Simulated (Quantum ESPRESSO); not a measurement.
# Bands by layer and vacuum level of monolayer CrBr2, part 4 of 6

Wanted: the bands by layer, the work function or ionisation potential, and valence spectra of monolayer CrBr2.

Quantum ESPRESSO 7.5; DFT, PBEsol, plane waves, ultrasoft GBRV pseudopotentials, scalar-relativistic.

So far, gap on the k-mesh (eV): step 2 (the crystal that the slab is cut from) 0.396.

## (6) Projected DOS and spectra

projwfc.x splits the states by atom and shell, which the spectra need, since each shell has its own cross section.

projwfc.in reads:

```
&projwfc
  prefix = 'pes'
  outdir = './tmp'
  filpdos = 'pes'
  ngauss = 0
  degauss = 0.01102
  DeltaE = 0.05
  Emin = -31.22
  Emax = 10.78
/
```

On the command line:

```bash
OMP_NUM_THREADS=1 mpirun -n 4 projwfc.x -in projwfc.in > projwfc.out
```

What it wrote:

```text
[banner, memory and clock lines left out]
Program PROJWFC v.7.5 starts

          URL

     ./tmp/pes.save/

     IMPORTANT: XC functional enforced from input :
     Exchange-correlation= PBESOL
                           (   1   4  10   8   0   0   0)
     Any further DFT definition will be discarded
     Please, verify this is what you really want

     Check: negative core charge=   -0.000001

     negative rho (up, down):  2.106E-03 4.977E-03

     Gaussian broadening (read from input): ngauss,degauss=   0    0.011020

     Calling projwave ....
     one sub-group per band group will be used

     linear algebra parallelized on   4 procs

  Problem Sizes
  natomwfc =           18
  nx       =            9
  nbnd     =           23
  nkstot   =          148
  npwx     =         1855
  nkb      =           54

     Atomic states used for projection
     (read from pseudopotential files):

     state #   1: atom   1 (Br ), wfc  1 (l=0 m= 1)
     state #   2: atom   1 (Br ), wfc  2 (l=1 m= 1)
     state #   3: atom   1 (Br ), wfc  2 (l=1 m= 2)
     state #   4: atom   1 (Br ), wfc  2 (l=1 m= 3)
     state #   5: atom   2 (Cr ), wfc  1 (l=0 m= 1)
     state #   6: atom   2 (Cr ), wfc  2 (l=1 m= 1)
     state #   7: atom   2 (Cr ), wfc  2 (l=1 m= 2)
     state #   8: atom   2 (Cr ), wfc  2 (l=1 m= 3)
     state #   9: atom   2 (Cr ), wfc  3 (l=0 m= 1)
     state #  10: atom   2 (Cr ), wfc  4 (l=2 m= 1)
     state #  11: atom   2 (Cr ), wfc  4 (l=2 m= 2)
     state #  12: atom   2 (Cr ), wfc  4 (l=2 m= 3)
     state #  13: atom   2 (Cr ), wfc  4 (l=2 m= 4)
     state #  14: atom   2 (Cr ), wfc  4 (l=2 m= 5)
     state #  15: atom   3 (Br ), wfc  1 (l=0 m= 1)
     state #  16: atom   3 (Br ), wfc  2 (l=1 m= 1)
     state #  17: atom   3 (Br ), wfc  2 (l=1 m= 2)
     state #  18: atom   3 (Br ), wfc  2 (l=1 m= 3)

 k =   0.0000000000  0.0000000000  0.0000000000
==== e(   1) =   -73.96191 eV ====
     psi = 0.994*[#   5]+0.002*[#   2]+0.002*[#  16]
    |psi|^2 = 1.000
==== e(   2) =   -45.56247 eV ====
     psi = 0.702*[#   6]+0.238*[#   7]+0.057*[#   8]
    |psi|^2 = 1.000
==== e(   3) =   -45.55850 eV ====
     psi = 0.805*[#   8]+0.193*[#   7]
    |psi|^2 = 1.000
==== e(   4) =   -45.23316 eV ====
     psi = 0.568*[#   7]+0.296*[#   6]+0.136*[#   8]
    |psi|^2 = 1.000
==== e(   5) =   -17.57863 eV ====
     psi = 0.407*[#   1]+0.407*[#  15]+0.176*[#   9]+0.002*[#   2]+0.002*[#  16]
          +0.002*[#  11]+0.001*[#   5]+0.001*[#  14]
    |psi|^2 = 1.000
==== e(   6) =   -16.95538 eV ====
     psi = 0.498*[#  15]+0.498*[#   1]
    |psi|^2 = 0.998
==== e(   7) =    -6.90824 eV ====
     psi = 0.348*[#   2]+0.348*[#  16]+0.079*[#   9]+0.072*[#  10]+0.029*[#  14]
          +0.024*[#   1]+0.024*[#  15]+0.019*[#   3]+0.019*[#  17]+0.018*[#  13]
          +0.004*[#   4]+0.004*[#  18]+0.003*[#   5]
    |psi|^2 = 0.993
==== e(   8) =    -5.67760 eV ====
     psi = 0.244*[#   4]+0.244*[#  18]+0.185*[#  12]+0.099*[#  13]+0.060*[#  14]
          +0.058*[#   3]+0.058*[#  17]+0.044*[#  11]
    |psi|^2 = 0.992
==== e(   9) =    -5.54280 eV ====
     psi = 0.263*[#   3]+0.263*[#  17]+0.142*[#  14]+0.086*[#  13]+0.063*[#   4]
          +0.063*[#  18]+0.039*[#  10]+0.029*[#   2]+0.029*[#  16]+0.008*[#   9]
          +0.003*[#  11]
    |psi|^2 = 0.989
==== e(  10) =    -4.35957 eV ====
     psi = 0.485*[#   2]+0.485*[#  16]+0.009*[#   3]+0.009*[#  17]+0.002*[#   4]
          +0.002*[#  18]
    |psi|^2 = 0.994
==== e(  11) =    -4.11300 eV ====
     psi = 0.397*[#   4]+0.397*[#  18]+0.095*[#   3]+0.095*[#  17]+0.002*[#   8]

    |psi|^2 = 0.987
==== e(  12) =    -4.04845 eV ====
     psi = 0.393*[#   3]+0.393*[#  17]+0.094*[#   4]+0.094*[#  18]+0.011*[#   2]
          +0.011*[#  16]
    |psi|^2 = 0.996
==== e(  13) =    -3.02575 eV ====
     psi = 0.466*[#  11]+0.204*[#  10]+0.111*[#  12]+0.090*[#  14]+0.055*[#  13]
          +0.012*[#   2]+0.012*[#  16]+0.005*[#   3]+0.005*[#  17]+0.004*[#   9]
          +0.002*[#   1]+0.002*[#  15]+0.001*[#   4]+0.001*[#  18]
    |psi|^2 = 0.971
==== e(  14) =    -2.64710 eV ====
     psi = 0.359*[#  13]+0.326*[#  12]+0.217*[#  14]+0.078*[#  11]
    |psi|^2 = 0.980
==== e(  15) =    -2.46236 eV ====
     psi = 0.497*[#  10]+0.265*[#  11]+0.092*[#   9]+0.063*[#  12]+0.017*[#  14]
          +0.012*[#   2]+0.012*[#  16]+0.010*[#  13]+0.005*[#   1]+0.005*[#  15]
          +0.001*[#   3]+0.001*[#  17]
    |psi|^2 = 0.983
==== e(  16) =    -1.48710 eV ====
     psi = 0.305*[#  14]+0.184*[#  13]+0.157*[#  10]+0.107*[#   3]+0.107*[#  17]
          +0.028*[#   9]+0.026*[#   4]+0.026*[#  18]+0.025*[#  11]+0.009*[#   2]
          +0.009*[#  16]+0.006*[#  12]
    |psi|^2 = 0.991
[...]
psi = 0.280*[#  12]+0.159*[#   4]+0.159*[#  18]+0.155*[#  13]+0.094*[#  14]
          +0.067*[#  11]+0.038*[#   3]+0.038*[#  17]
[...]
psi = 0.459*[#   9]+0.063*[#   2]+0.063*[#  16]+0.046*[#   1]+0.046*[#  15]
          +0.023*[#  11]+0.021*[#  14]+0.013*[#  13]+0.007*[#  10]+0.006*[#   3]
          +0.006*[#  17]+0.005*[#  12]+0.001*[#   4]+0.001*[#  18]
[...]
psi = 0.035*[#   9]+0.004*[#   2]+0.004*[#  16]+0.003*[#   1]+0.003*[#  15]
          +0.002*[#  10]+0.002*[#  14]+0.001*[#  11]
[...]
psi = 0.052*[#   9]+0.006*[#   2]+0.006*[#  16]+0.005*[#   1]+0.005*[#  15]
          +0.005*[#  10]+0.003*[#  14]+0.002*[#  13]+0.001*[#  11]
[...]
k =   0.0000000000  0.1055860068  0.0000000000
[...]
psi = 0.994*[#   5]+0.002*[#   2]+0.002*[#  16]
[...]
psi = 0.702*[#   6]+0.235*[#   7]+0.061*[#   8]
[...]
psi = 0.801*[#   8]+0.196*[#   7]
[...]
psi = 0.568*[#   7]+0.296*[#   6]+0.136*[#   8]
[...]
psi = 0.411*[#   1]+0.411*[#  15]+0.167*[#   9]+0.002*[#   2]+0.002*[#  16]
          +0.002*[#  11]+0.001*[#   5]+0.001*[#  14]
[...]
psi = 0.497*[#  15]+0.497*[#   1]+0.001*[#  12]
[...]
psi = 0.347*[#   2]+0.347*[#  16]+0.082*[#   9]+0.068*[#  10]+0.028*[#  14]
          +0.023*[#   1]+0.023*[#  15]+0.019*[#   3]+0.019*[#  17]+0.017*[#  13]
          +0.007*[#   4]+0.007*[#  18]+0.003*[#   5]
[...]
+0.037*[#  14]+0.030*[#   3]+0.030*[#  17]+0.024*[#   2]+0.024*[#  16]

[...]
+0.034*[#  18]+0.034*[#  10]+0.031*[#   2]+0.031*[#  16]+0.010*[#   9]
          +0.008*[#  11]+0.002*[#  12]
[...]
+0.020*[#  11]+0.020*[#   9]+0.017*[#  12]+0.004*[#   1]+0.004*[#  15]
          +0.003*[#  13]+0.002*[#   2]+0.002*[#  16]+0.001*[#   8]
[...]
k =   0.0833333333  0.2519200823  0.0000000000
[...]
psi = 0.493*[#  15]+0.493*[#   1]+0.006*[#  12]+0.003*[#  13]
[...]
k =   0.0833333333  0.3575060891  0.0000000000
[...]
psi = 0.490*[#  15]+0.490*[#   1]+0.011*[#  12]+0.005*[#  13]
[...]
psi = 0.007*[#   9]+0.003*[#   4]+0.003*[#  18]+0.002*[#  12]
[...]
psi = 0.004*[#  13]+0.003*[#   9]+0.001*[#   3]+0.001*[#  17]
[...]
k =   0.0833333333  0.4630920959  0.0000000000
[...]
psi = 0.487*[#  15]+0.487*[#   1]+0.015*[#  12]+0.007*[#  13]
[...]
psi = 0.006*[#   9]+0.004*[#  13]
[...]
psi = 0.005*[#  12]+0.002*[#  10]
[...]
k =   0.0833333333 -0.6983539789  0.0000000000
[...]
psi = 0.819*[#   8]+0.175*[#   7]+0.001*[#   2]+0.001*[#  16]
[...]
psi = 0.009*[#  12]+0.007*[#  10]+0.006*[#  13]+0.002*[#   9]
[...]
k =   0.0833333333 -0.5927679721  0.0000000000
[...]
psi = 0.816*[#   8]+0.177*[#   7]+0.001*[#   2]+0.001*[#  16]
[...]
k =   0.0833333333 -0.4871819653  0.0000000000
[...]
psi = 0.815*[#   8]+0.179*[#   7]+0.001*[#   2]+0.001*[#  16]
[...]
k =   0.0833333333 -0.3815959585  0.0000000000
[...]
psi = 0.814*[#   8]+0.181*[#   7]+0.001*[#   2]+0.001*[#  16]
[...]
psi = 0.041*[#   9]+0.012*[#   4]+0.012*[#  18]+0.001*[#  12]
[...]
psi = 0.001*[#   9]+0.001*[#   3]+0.001*[#  12]+0.001*[#  17]
[...]
psi = 0.005*[#  13]
[...]
k =   0.0833333333 -0.2760099517  0.0000000000
[...]
psi = 0.003*[#  13]+0.001*[#  14]
[...]
k =   0.0833333333 -0.1704239449  0.0000000000
[...]
psi = 0.802*[#   8]+0.195*[#   7]
[...]
psi = 0.002*[#  13]+0.001*[#  14]
[...]
psi = 0.002*[#  13]+0.001*[#  14]
[...]
k =   0.1666666667 -0.1296758763  0.0000000000
[...]
psi = 0.002*[#  14]+0.001*[#  13]
[...]
psi = 0.003*[#  14]
[...]
k =   0.1666666667 -0.0240898695  0.0000000000
[...]
psi = 0.814*[#   8]+0.183*[#   7]
[...]
psi = 0.567*[#   7]+0.297*[#   6]+0.136*[#   8]
[...]
psi = 0.496*[#  15]+0.496*[#   1]+0.001*[#  11]+0.001*[#  14]
[...]
+0.055*[#  11]+0.029*[#   3]+0
[... cut ...]
[...]
+0.002*[#  12]+0.002*[#   1]+0.002*[#  15]
[...]
+0.005*[#  16]
[...]
+0.008*[#  10]+0.004*[#   4]+0.004*[#  18]
[...]
+0.008*[#  14]+0.005*[#  11]+0.002*[#  10]
[...]
+0.002*[#  12]
[...]
+0.001*[#  17]+0.001*[#   4]+0.001*[#  18]
[...]
psi = 0.002*[#   9]+0.001*[#  11]
[...]
k =   0.3333333333 -0.3649377593  0.0000000000
[...]
psi = 0.993*[#   5]+0.002*[#   4]+0.002*[#  18]
[...]
psi = 0.795*[#   8]+0.198*[#   7]+0.002*[#   2]+0.002*[#  16]
[...]
psi = 0.558*[#   7]+0.307*[#   6]+0.134*[#   8]
[...]
+0.002*[#   8]+0.001*[#   3]+0.001*[#  17]
[...]
+0.001*[#  10]
[...]
psi = 0.015*[#  11]+0.005*[#   9]+0.003*[#  14]
[...]
+0.001*[#  18]
[...]
k =   0.4166666667 -0.3241896906  0.0000000000
[...]
psi = 0.793*[#   8]+0.200*[#   7]+0.002*[#   2]+0.002*[#  16]
[...]
psi = 0.558*[#   7]+0.307*[#   6]+0.134*[#   8]
[...]
+0.001*[#   8]+0.001*[#   3]+0.001*[#  17]
[...]
+0.002*[#  13]
[...]
+0.002*[#   1]+0.002*[#  15]
[...]
+0.002*[#   4]+0.002*[#  18]
[...]
+0.021*[#  18]+0.021*[#   3]+0.021*[#  17]+0.002*[#  10]
[...]
+0.002*[#  14]+0.001*[#  12]
[...]
+0.003*[#  14]+0.003*[#   1]+0.003*[#  15]+0.001*[#   5]
[...]
psi = 0.010*[#  11]+0.002*[#  10]+0.001*[#  12]
[...]
+0.002*[#   4]+0.002*[#  18]+0.001*[#   3]+0.001*[#  17]
[...]
k =   0.4166666667 -0.2186036838  0.0000000000
[...]
psi = 0.793*[#   8]+0.201*[#   7]+0.001*[#   2]+0.001*[#  16]
[...]
psi = 0.558*[#   7]+0.307*[#   6]+0.134*[#   8]
[...]
+0.001*[#   3]+0.001*[#  17]+0.001*[#  12]+0.001*[#   8]
[...]
+0.002*[#  13]
[...]
+0.004*[#   5]+0.002*[#  13]+0.002*[#  14]+0.001*[#  10]
[...]
+0.003*[#  10]+0.002*[#   8]+0.001*[#   1]+0.001*[#  15]
[...]
+0.002*[#  13]
[...]
+0.001*[#  15]
[...]
+0.002*[#  16]+0.002*[#  18]
[...]
+0.003*[#  17]+0.001*[#   9]
[...]
+0.009*[#  14]+0.005*[#   4]+0.005*[#  18]
[...]
+0.008*[#  18]+0.008*[#   1]+0.008*[#  15]+0.005*[#   9]
[...]
+0.016*[#   4]+0.016*[#  17]+0.016*[#  18]+0.003*[#   2]+0.003*[#  16]

[...]
+0.001*[#   3]+0.001*[#  17]
[...]
+0.023*[#  18]+0.011*[#  13]+0.009*[#   2]+0.009*[#  16]+0.006*[#   1]
          +0.006*[#  15]+0.002*[#  10]+0.001*[#   5]
[...]
psi = 0.003*[#  11]
[...]
+0.005*[#  18]+0.004*[#   3]+0.004*[#  17]+0.002*[#   2]+0.002*[#  16]
          +0.001*[#   1]+0.001*[#  15]
[...]
k =   0.4166666667 -0.1130176770  0.0000000000
[...]
psi = 0.993*[#   5]+0.001*[#   3]+0.001*[#  17]+0.001*[#   4]+0.001*[#  18]

[...]
psi = 0.793*[#   8]+0.201*[#   7]
    |psi|^2 = 0.999
==== e(   3) =   -42.00821 eV ====
     psi = 0.689*[#   6]+0.238*[#   7]+0.068*[#   8]+0.001*[#   4]+0.001*[#  18]

    |psi|^2 = 0.999
==== e(   4) =   -41.01449 eV ====
     psi = 0.557*[#   7]+0.307*[#   6]+0.134*[#   8]
    |psi|^2 = 0.999
==== e(   5) =   -17.15781 eV ====
     psi = 0.463*[#   1]+0.463*[#  15]+0.060*[#   9]+0.002*[#   2]+0.002*[#  16]
          +0.002*[#   3]+0.002*[#  12]+0.002*[#  13]+0.002*[#  17]
    |psi|^2 = 0.999
==== e(   6) =   -16.88111 eV ====
     psi = 0.491*[#  15]+0.491*[#   1]+0.005*[#  11]+0.004*[#  12]+0.004*[#  14]

    |psi|^2 = 0.999
==== e(   7) =    -6.37863 eV ====
     psi = 0.201*[#   3]+0.201*[#  17]+0.190*[#   2]+0.190*[#  16]+0.124*[#   9]
          +0.016*[#   1]+0.016*[#  15]+0.016*[#   4]+0.016*[#  18]+0.007*[#  14]
          +0.005*[#  12]+0.005*[#  11]+0.004*[#  13]+0.003*[#   5]+0.002*[#  10]

    |psi|^2 = 0.995
==== e(   8) =    -6.06835 eV ====
     psi = 0.286*[#   3]+0.286*[#  17]+0.102*[#   4]+0.102*[#  18]+0.072*[#   2]
          +0.072*[#  16]+0.028*[#  14]+0.025*[#   9]+0.006*[#  11]+0.003*[#  10]
          +0.002*[#   8]+0.002*[#  12]
    |psi|^2 = 0.987
==== e(   9) =    -5.61856 eV ====
     psi = 0.392*[#   4]+0.392*[#  18]+0.070*[#  12]+0.039*[#   3]+0.039*[#  17]
          +0.025*[#  13]+0.010*[#   2]+0.010*[#  16]+0.007*[#  11]+0.004*[#   9]

    |psi|^2 = 0.990
==== e(  10) =    -5.30665 eV ====
     psi = 0.217*[#   2]+0.217*[#  16]+0.160*[#   4]+0.160*[#  18]+0.089*[#   3]
          +0.089*[#  17]+0.019*[#  10]+0.013*[#  14]+0.011*[#  11]+0.006*[#  13]
          +0.003
```

Wall time 2.2 s (4 MPI ranks of Arm Neoverse V1, shared host); 9.1 s of CPU time.

This step gave:

```
zero of energy                                 : valence-band maximum
gap from the DOS mesh                          : 0.56 eV
share of occupied states in no projected shell : 0.0091 of the occupied states in the window
```

The DOS has structure finer than the step of the table below, so its rows give means over 1 eV, whole bins alone (the curve runs from -18.0 to 5.54 eV). Peaks (eV: height): total -15.5: 8.41, -3.2: 5.39, -1.1: 5.21, 2.4: 5.36; Br 4p -4.9: 3.94, -4.2: 3.56, -3.2: 4.93; Cr 3d -1.1: 4.78, -0.2: 1.99, 0.8: 1.15, 2.4: 4.7; Cr 4s -15.9: 0.270, -5.4: 0.360, 4.5: 0.629, 5.0: 0.516; Cr 4p* 4.9: 2.75.

* holds the states left over by the projection beside any projected weight of its own. Table of DOS by E, zero at the valence-band maximum; means over each step; values in states/eV/cell:

| E (eV) | total | Br 4p | Cr 3d | Cr 4s | Cr 4p* | Br 4s |
| --- | --- | --- | --- | --- | --- | --- |
| -17 | 1.2e-5 | 0 | 0 | 2.1e-6 | 0 | 1.0e-5 |
| -16 | 2.12 | 0.0125 | 0.0130 | 0.130 | 0.00194 | 1.96 |
| -15 | 1.88 | 0.00523 | 0.0251 | 0.00779 | 0.00166 | 1.84 |
| -14 | 0 | 0 | 0 | 0 | 0 | 0 |
| -13 | 0 | 0 | 0 | 0 | 0 | 0 |
| -12 | 0 | 0 | 0 | 0 | 0 | 0 |
| -11 | 0 | 0 | 0 | 0 | 0 | 0 |
| -10 | 0 | 0 | 0 | 0 | 0 | 0 |
| -9 | 0 | 0 | 0 | 0 | 0 | 0 |
| -8 | 0 | 0 | 0 | 0 | 0 | 0 |
| -7 | 0 | 0 | 0 | 0 | 0 | 0 |
| -6 | 0.542 | 0.402 | 0.0363 | 0.0916 | 0.00310 | 0.00844 |
| -5 | 3.20 | 2.72 | 0.191 | 0.202 | 0.0392 | 0.0493 |
| -4 | 3.94 | 3.29 | 0.554 | 0.0285 | 0.0508 | 0.0101 |
| -3 | 4.25 | 3.93 | 0.264 | 0.0130 | 0.0336 | 0.00677 |
| -2 | 0.157 | 0.0733 | 0.0791 | 0.00155 | 0.00304 | 4.9e-4 |
| -1 | 2.90 | 0.203 | 2.61 | 0.0335 | 0.0541 | 0.00256 |
| 0 | 1.08 | 0.227 | 0.814 | 0.0243 | 0.0147 | 0.00311 |
| 1 | 1.02 | 0.293 | 0.684 | 0.00267 | 0.0283 | 0.0110 |
| 2 | 2.32 | 0.0829 | 1.99 | 0.0458 | 0.193 | 0.00582 |
| 3 | 2.68 | 0.218 | 2.20 | 0.0848 | 0.154 | 0.0181 |
| 4 | 1.18 | 0.102 | 0.0371 | 0.276 | 0.746 | 0.0203 |
| 5 | 3.16 | 0.170 | 0.0612 | 0.457 | 2.44 | 0.0244 |

This run's widths, added to any smearing of the DOS itself: Gaussian 0.1 eV, Lorentzian 0.1 eV plus 0.08 an eV of depth. Intensity against binding energy, zero at the valence-band maximum; values in % of the maximum within 13 eV:

| binding energy (eV) | 21.2 eV | 60 eV | 400 eV | 1486.7 eV | 5950 eV |
| --- | --- | --- | --- | --- | --- |
| -1 | 1.26 | 0.986 | 1.50 | 1.11 | 1.12 |
| 0 | 21.3 | 28.5 | 31.9 | 12.9 | 9.18 |
| 1 | 55.5 | 97.3 | 97.4 | 25.1 | 11.3 |
| 2 | 10.0 | 4.49 | 9.36 | 9.18 | 8.92 |
| 3 | 95.9 | 13.8 | 70.3 | 96.5 | 96.6 |
| 4 | 78.3 | 18.0 | 61.9 | 76.8 | 76.3 |
| 5 | 60.9 | 9.31 | 46.2 | 63.4 | 65.8 |
| 6 | 13.8 | 2.40 | 10.9 | 14.7 | 15.8 |
| 7 | 2.93 | 0.594 | 2.52 | 3.40 | 3.96 |
| 8 | 1.38 | 0.326 | 1.38 | 1.91 | 2.55 |
| 9 | 0.828 | 0.232 | 1.04 | 1.51 | 2.34 |
| 10 | 0.556 | 0.198 | 0.982 | 1.50 | 2.64 |
| 11 | 0.401 | 0.201 | 1.12 | 1.79 | 3.48 |
| 12 | - | 0.248 | 1.54 | 2.57 | 5.31 |
| 13 | - | 0.392 | 2.65 | 4.54 | 9.73 |
| 14 | - | 0.883 | 6.30 | 10.9 | 23.9 |
| 15 | - | 3.21 | 23.4 | 40.7 | 89.7 |
| 16 | - | 3.39 | 25.2 | 44.0 | 96.9 |
| 17 | - | 0.949 | 6.97 | 12.1 | 26.6 |

Maxima picked by a test of local sharpness, so broad peaks and shoulders can be missing; peaks within 0.45 eV of a curve's cut are left out. Valence peaks, by row:

| photon energy (eV) | binding energy (eV) | height (% of the maximum within 13 eV) | main shell | its share (%) |
| --- | --- | --- | --- | --- |
| 21.2 | 3.183 | 100 | Br 4p | 94.83 |
| 21.2 | 1.033 | 56.89 | Cr 3d | 86.18 |
| 21.2 | 0.1829 | 34.52 | Cr 3d | 66.79 |
| 60 | 15.53 | 4.624 | Br 4s | 87.94 |
| 60 | 3.683 | 19.48 | Cr 3d | 74.6 |
| 60 | 1.033 | 100 | Cr 3d | 99.45 |
| 60 | 0.1829 | 47.55 | Cr 3d | 98.37 |
| 400 | 15.53 | 34.12 | Br 4s | 97.37 |
| 400 | 3.233 | 74.63 | Br 4p | 85.35 |
| 400 | 1.033 | 100 | Cr 3d | 94.28 |
| 400 | 0.1829 | 52.5 | Cr 3d | 84.46 |
| 1487 | 15.53 | 59.58 | Br 4s | 98.81 |
| 1487 | 3.133 | 100 | Br 4p | 97.64 |
| 1487 | 1.033 | 25.64 | Cr 3d | 66.33 |
| 1487 | 0.1829 | 20.38 | Br 4p | 57.67 |
| 5950 | 15.53 | 131.2 | Br 4s | 99.35 |
| 5950 | 4.183 | 76.54 | Br 4p | 97 |
| 5950 | 3.133 | 100 | Br 4p | 98.4 |
| 5950 | 1.033 | 11.35 | Br 4p | 71.38 |
| 5950 | 0.1829 | 14.06 | Br 4p | 84.23 |

The intensity has structure finer than the step of the table below, so its rows give means over 1 eV, whole bins alone (the curve runs from -18.0 to 1.44 eV). Peaks (eV: height): Br K-beta valence -3.8: 100.0; Br K-beta valence, E along x -3.7: 104; Br K-beta valence, E along y -4.1: 98.6; Br K-beta valence, E along z -3.5: 101; Br L3-N1 -15.6: 99.9.

Shapes are the site's partial DOS without matrix elements, which overweights lines from ligand s bands. The intensity by emission energy less the core level's binding energy, zero at the valence-band maximum; means over each step; values in % of the unpolarised maximum:

| emission energy less the core level's binding energy (eV) | Br K-beta valence | Br K-beta valence, E along x | Br K-beta valence, E along y | Br K-beta valence, E along z | Br L3-N1 | Cr L-alpha |
| --- | --- | --- | --- | --- | --- | --- |
| -17 | 1.66 | 1.62 | 1.65 | 1.71 | 42.9 | 0.182 |
| -16 | 1.98 | 1.92 | 1.96 | 2.05 | 85.8 | 0.456 |
| -15 | 2.31 | 2.25 | 2.32 | 2.36 | 83.0 | 0.499 |
| -14 | 2.72 | 2.67 | 2.76 | 2.72 | 40.1 | 0.224 |
| -13 | 3.29 | 3.25 | 3.37 | 3.25 | 18.9 | 0.151 |
| -12 | 4.13 | 4.07 | 4.26 | 4.04 | 10.4 | 0.147 |
| -11 | 5.36 | 5.29 | 5.59 | 5.21 | 6.57 | 0.167 |
| -10 | 7.28 | 7.15 | 7.66 | 7.03 | 4.51 | 0.209 |
| -9 | 10.4 | 10.2 | 11.1 | 10.0 | 3.33 | 0.283 |
| -8 | 16.2 | 15.7 | 17.5 | 15.3 | 2.63 | 0.426 |
| -7 | 27.6 | 26.5 | 30.3 | 25.9 | 2.35 | 0.793 |
| -6 | 49.7 | 47.6 | 54.7 | 46.6 | 2.84 | 2.60 |
| -5 | 79.3 | 78.0 | 84.8 | 75.1 | 3.42 | 7.90 |
| -4 | 97.8 | 100 | 97.0 | 95.9 | 2.40 | 16.2 |
| -3 | 89.1 | 92.7 | 79.7 | 94.8 | 1.63 | 11.5 |
| -2 | 57.1 | 59.1 | 48.7 | 63.6 | 1.13 | 14.2 |
| -1 | 33.4 | 35.4 | 28.3 | 36.5 | 0.963 | 76.8 |
| 0 | 21.0 | 23.1 | 17.7 | 22.3 | 0.798 | 31.7 |

Sums over each group's atoms; left-over states aren't shared out by site. Site centres, by row:

| group | element | shell | occupied states | centre of occupied part (eV) | centre up to the window's top (eV) |
| --- | --- | --- | --- | --- | --- |
| layer 1 | Br | 4s | 1.939 | -15.32 | -14.93 |
| layer 1 | Br | 4p | 5.426 | -3.831 | -3.332 |
| layer 2 | Cr | 4s | 0.5323 | -7.404 | 0.04594 |
| layer 2 | Cr | 3d | 4.535 | -1.694 | 0.4139 |
| layer 3 | Br | 4s | 1.939 | -15.32 | -14.93 |
| layer 3 | Br | 4p | 5.426 | -3.831 | -3.332 |

[end of part 4 of 6]

[Logs are printed without paths, hosts, clocks, repeated set-up lines and the standing remarks that a program may print on its own settings, such as how far it seeks lower states.]

[Hosts, paths, dates, database ids (printed as entryN), source tags and the programs' standing remarks are cut or masked in the printed files.]

[Maps of the electrostatic potential energy from the unnamed code leave out the sawtooth potential of an applied field or a dipole correction, so their vacuum need not be flat; work functions include it.]
